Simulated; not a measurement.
# The GaP/InP superlattice along [001]: levels across the interface, part 4 of 4

Aim: core levels and layer-resolved states across the GaP/InP superlattice along [001]. Spin–orbit coupling is left out of the bands unless a step names it.

DFT, LDA, plane-wave PAW, default files, scalar-relativistic.

So far, gap on the k-mesh (eV): step 3 (layer-resolved bands, DOS and potential) 0.983.

**5. An end member: InP**

System of this step: InP. It takes space group I-4m2 (No. 119, tetragonal). Conventional cell: a = 3.927 Å, b = 3.927 Å, c = 6.119 Å, α = 90.00°, β = 90.00°, γ = 90.00°. In has 4 P at 2.49 Å nearest. P has 4 In at 2.49 Å nearest. Farther neighbours are not listed.

The pure end member fixes one end of the scale.

Input file input.yaml:

```yaml
crystal:
  lattice:
    - [3.9266523443, 0.0, 0.0]
    - [0.0, 3.9266523443, 0.0]
    - [0.0, 0.0, 6.1190207951]
  atoms:
    - { symbol: In, position: [0.0, 0.0, 0.0] }
    - { symbol: P, position: [0.5, 0.0, 0.25] }
    - { symbol: In, position: [0.5, 0.5, 0.5] }
    - { symbol: P, position: [0.0, 0.5, 0.75] }
kpoints:
  mp_grid: { grid: [8, 8, 6] }
scf:
  occupations: { method: fermi_dirac, width: 0.02 }
  n_extra_bands: 8
hamiltonian:
  xc: lda
  pseudopotentials: { kind: paw }
output:
  forces: true
  stress: true
  write_potential: true
  volumetric_format: []
  dos:
    projected: true
    de: 0.05
    e_range: [-30, 12]
    nscf_kmesh: { grid: [12, 12, 8] }
```

Launch:

```sh
dft run input.yaml --threads 3 --pin off --max-ram 8192MiB --backend cpu --events-out ev --progress --plain --runs-dir out
```

Numbers of over 12 decimals in the logs are rounded to 6 here.

Log:

```text
[...]
Crystal: 4 atoms, lattice volume = 94.347 Å³
Basis set: ecut = 420 eV, 1837 PW (Γ)
Bands: 26, of which v1, the nominal top of the filled ones, is band 18 counted from 1 (17 counted from 0)
Symmetry: 16 space group operations
[...]
k-points: 60 of 384 (time reversal used)
[...]
SCF iter   1: F=—  HF=-12366.983066 eV  |F-HF|=—  |Δ(HF+E_count)|=         —  Δρ=8.26e-3  dr2=5.91e-2  ethr=1.77e-3  ⟨swp⟩=7.9  Hψ=8961  notcnv=0  defer=2
[...]
SCF iter   6: F=-12366.962857 eV  HF=-12366.962857 eV  |F-HF|=3.84e-10  |Δ(HF+E_count)|=   5.31e-7  Δρ=7.67e-6  dr2=6.50e-8  ethr=2.78e-10  ⟨swp⟩=15.1  Hψ=12659  notcnv=0
SCF 1 converged in 6 iterations: F = -12366.962857 eV  dr2 = 6.50e-8
[...]
SCF converged after 6 iterations
Free energy (F): -12366.962857 eV
[...]
Internal energy: -12366.962857 eV  (E = F + TS)
E sigma→0 (E₀):  -12366.962857 eV
Fermi energy:    8.088672 eV
[...]
--- Stress (GPa, compression-positive) ---
        5.151722       0.000000      -0.000000
        0.000000       5.151722       0.000000
        0.000000       0.000000       0.104419
  P = ⅓ Tr σ = 3.4693 GPa (34.693 kbar)
--- Band table (eV; the first three rows and the last of 60) ---
  k-point 0: bands = [... 14 lower, 5.4350, 7.2082, 7.7805, 7.7805, 8.3775, 9.5211, 10.3126, 11.5566, ... 4 higher]
  k-point 1: bands = [... 14 lower, 5.5410, 6.3289, 7.5109, 7.5109, 9.2049, 9.5996, 10.4190, 11.4219, ... 4 higher]
  k-point 2: bands = [... 14 lower, 5.8503, 5.8503, 6.9331, 6.9331, 9.8412, 10.2322, 10.6808, 10.8694, ... 4 higher]
  k-point 59: bands = [... 14 lower, 4.3257, 4.3257, 4.3464, 4.3464, 11.3840, 11.3840, 11.5259, 11.5259, ... 4 higher]
```

It took 15 s on 3 threads of Intel Xeon at 2.80GHz (Skylake/Cascade Lake), shared host; peak memory 0.47 GiB; 34 s of CPU time.

Numbers from this step:

```yaml
free_energy: -12366.9629 eV
fermi_energy: 8.089 eV
pressure: 3.469 GPa
gap_on_the_k_mesh: 0.5970 eV
share_of_occupied_states_in_no_projected_shell: 0.0023 of the occupied states in the window
```

The DOS has structure finer than the step of the table below, so its rows give means over 1 eV, whole bins alone (the curve runs from -16.2 to 4.89 eV). Peaks (eV: height): total -14.7: 26.6, -14.3: 69.3; P 3p -6.0: 2.36, -1.9: 2.31, 2.4: 0.754, 4.4: 1.08; In 5p -9.7: 0.781, -2.8: 0.916, 2.3: 1.06, 4.4: 2.13; P 3s -14.7: 1.56, -9.7: 1.64, 2.2: 0.491; In 5s -10.2: 0.351, -6.0: 2.01, 2.4: 0.757.

DOS against E, zero at the valence-band maximum; means over each step; values in states/eV/cell:

```
E (eV)   total     P 3p    In 5p     P 3s    In 5s    In 4d
   -15    5.77   0.0426   0.0427    0.209   0.0107     5.46
   -14    14.2   0.0970  0.00701  0.00217   8.9e-4     14.1
   -13       0        0        0        0        0        0
   -12   0.272  0.00714   0.0392    0.130   0.0884  0.00594
   -11    1.03   0.0415    0.239    0.488    0.215   0.0473
   -10    2.38   0.0595    0.611     1.31    0.239    0.158
    -9   0.313  0.00233   0.0856    0.194  0.00702   0.0229
    -8       0        0        0        0        0        0
    -7  0.0496   0.0245   6.1e-4   7.0e-4   0.0232   3.5e-4
    -6    2.30     1.08    0.211    0.107    0.873   0.0148
    -5   0.896    0.421   0.0908    0.110    0.257   0.0128
    -4    1.14    0.626    0.306   0.0739    0.114   0.0133
    -3    2.74     1.70    0.805   0.0728    0.120   0.0274
    -2    3.01     2.10    0.741   0.0468   0.0721   0.0371
    -1    1.71     1.32    0.311   0.0174   0.0241   0.0271
     0   0.149    0.128   0.0152   8.0e-4  0.00102  0.00305
     1   0.151   0.0173   0.0563   0.0342   0.0322   6.9e-4
     2    2.35    0.478    0.756    0.372    0.535  0.00929
     3    2.31    0.590    0.681    0.266    0.470  0.00774
     4    3.11    0.757     1.38    0.118    0.315  0.00863
```

From the valence-band maximum. Table of planar mean, electrostatic potential by z:

```
z (Å)  planar mean, electrostatic potential (eV)
 0.00                                      -5.81
 0.27                                      -5.25
 0.54                                      -3.73
 0.82                                      -2.53
 1.09                                      -3.68
 1.36                                      -5.38
 1.77                                      -5.07
 2.04                                      -3.20
 2.31                                      -2.66
 2.58                                      -4.17
 2.86                                      -5.49
 3.13                                      -5.77
 3.40                                      -4.94
 3.67                                      -3.30
 3.94                                      -2.59
 4.22                                      -4.19
 4.62                                      -5.70
 4.90                                      -4.66
 5.17                                      -2.82
 5.44                                      -2.93
 5.71                                      -4.57
 5.98                                      -5.67
```

The spectra weight each projected shell by its atomic cross section (Dirac–Hartree–Slater) and angular factor, for unpolarised light with the analyser at 54.7° from the beam. Broadening, on top of any smearing of the DOS itself: a Gaussian of 0.1 eV and a Lorentzian of 0.05 eV plus 0.05 times the binding energy (full widths), Fermi edge at 300 K. Curves are cut 10 eV under the photon energy, above any shell that the free atom's threshold puts out of reach, or at the lower edge of the window: 11.2 eV at 21.2 eV, 16.2 eV at 40.8 eV, 16.2 eV at 250 eV, 16.2 eV at 1486.7 eV and 16.2 eV at 5414.7 eV. Dipole terms alone, which is rough above 3 keV; no background, satellites or final-state effects.

How the area divides among the shells (%):

```
shell  21.2 eV  40.8 eV  250 eV  1486.7 eV  5414.7 eV
In 5s      0.3      0.1     1.1        1.5        6.5
In 5p     28.0      0.3     0.7        1.3        3.6
In 4d      0.0     96.6    85.5       92.3       82.4
 P 3s      3.9      1.0     4.0        3.1        6.3
 P 3p     67.7      1.9     8.8        1.8        1.2
```

Cross sections used, in Mb an electron:

```
shell  21.2 eV  40.8 eV  250 eV  1486.7 eV  5414.7 eV
In 5s   0.0079    0.041  0.0085     5.0e-4     4.3e-5
In 5p     0.37    0.050  0.0032     2.4e-4     1.4e-5
In 4d        -      2.9   0.070     0.0031     5.7e-5
 P 3s    0.075     0.21   0.023     7.5e-4     3.1e-5
 P 3p     0.40     0.15   0.019     1.6e-4     2.0e-6
```

**6. What came out**

```yaml
valence_top_of_inp_above_that_of_gap: +0.13 eV (mean potential over one period in the middle of each side, tied to the strained bulks)
gaps_of_the_strained_bulks: GaP 0.91 eV, InP 0.60 eV
```

What this shows: The valence top of InP above that of GaP comes to +0.13 eV. Step by step: the mean potential in the middle of the GaP side and of the InP side, each less its bulk's mean potential counted from that bulk's valence top, puts the two valence tops at -0.00 and +0.13 eV on the superlattice's scale. A full set of core levels wasn't obtained in this session. At 21.2 eV the valence spectrum has its highest listed peaks within 10.8 eV at 2.4 eV (P 3p), 5.9 eV (P 3p) and 10.0 eV (mixed, In 5p leading). At 1486.7 eV the valence spectrum has its highest listed peaks within 13 eV at 2.5 eV (mixed, P 3p leading), 5.9 eV (mixed, In 5s leading) and 10.0 eV (P 3s), and the deeper In 4d line at 14.4 eV is higher still (without the spin–orbit splitting that a measurement shows). The shell named is the one with most of the intensity, cross sections included, not always the one with most states there. In the main run, from 1486.7 eV towards hard X-rays the P 3s share grows by 8 points, as its cross section falls more slowly with photon energy than those of the shells it gains on. Semilocal functionals put filled localised shells such as Ga 3d too near the top of the filled states. Spin–orbit coupling is left out, which matters for the heavy atoms here. The offset carries the semilocal error of both valence tops and lacks spin–orbit coupling, and each side is only a few planes thick. Semilocal gaps are too small as a rule.

[Logs are printed without paths, hosts, clocks, repeated set-up lines and the standing remarks that a program may print on its own settings, such as how far it seeks lower states.]

[Hosts, paths, dates, database ids (printed as entryN), source tags and the programs' standing remarks are cut or masked in the printed files.]

[Maps of the electrostatic potential energy from the program leave out the sawtooth potential of an applied field or a dipole correction, so their vacuum need not be flat; work functions include it.]
